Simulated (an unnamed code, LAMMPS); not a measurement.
# Settings and their price: amorphous Zn20Hg10Se19S11 (60 atoms)

Density of this cell: 6.05 g/cm³. The cell holds 60 atoms: 20 Zn, 10 Hg, 19 Se and 11 S. Cell: a = 11.236 Å, b = 11.236 Å, c = 11.236 Å, α = 90.0°, β = 90.0°, γ = 90.0°. 60 atoms (20 Zn, 10 Hg, 19 Se, 11 S) placed at random at 6.05 g/cm³, melted at 2500 K for 10 ps at fixed volume with the Stillinger-Weber II-VI potential (Zhou et al., Phys. Rev. B 88, 085309 (2013)). Quenched from 2500 K to 500 K at 100 K/ps and fixed volume, held 5 ps.

Geometry: as built.

Reference run: Kohn-Sham DFT, PBE, PAW (set soft_2, large core), plane waves (unnamed code), cutoff 420 eV, Γ point, fermi-dirac smearing of 0.025 eV.

- r.m.s. force component: 0.5095 eV/Å
- pressure: 0.5629 GPa
- spacing of highest filled and lowest empty level: 0.0421 eV
- SCF cycles: 20
- time: 34 s on 4 threads of Arm Neoverse V2, shared host

Variants, in no order:
A. cutoff 350 eV
B. small-core PAW
C. dispersion D3(BJ)
D. hamiltonian.xc = "pbesol", scf.occupations.method = "tetrahedron" and scf.occupations.width removed
E. cutoff 500 eV

Q: Order the variants from the smallest to the largest r.m.s. change of the forces.

E, B, A, C, D.

```tsv
variant	Δ force, r.m.s. (meV/Å)	share of r.m.s. force (%)
E. cutoff 500 eV	0.327	0.0642
B. small-core PAW	1.46	0.286
A. cutoff 350 eV	2.41	0.472
C. dispersion D3(BJ)	7.12	1.40
D. hamiltonian.xc = "pbesol", scf.occupations.method = "tetrahedron" and scf.occupations.width removed	59.8	11.7
```

[Logs are printed without paths, hosts, clocks, repeated set-up lines and the standing remarks that a program may print on its own settings, such as how far it seeks lower states.]

[Hosts, paths, dates, database ids (printed as entryN), source tags and the programs' standing remarks are cut or masked in the printed files.]
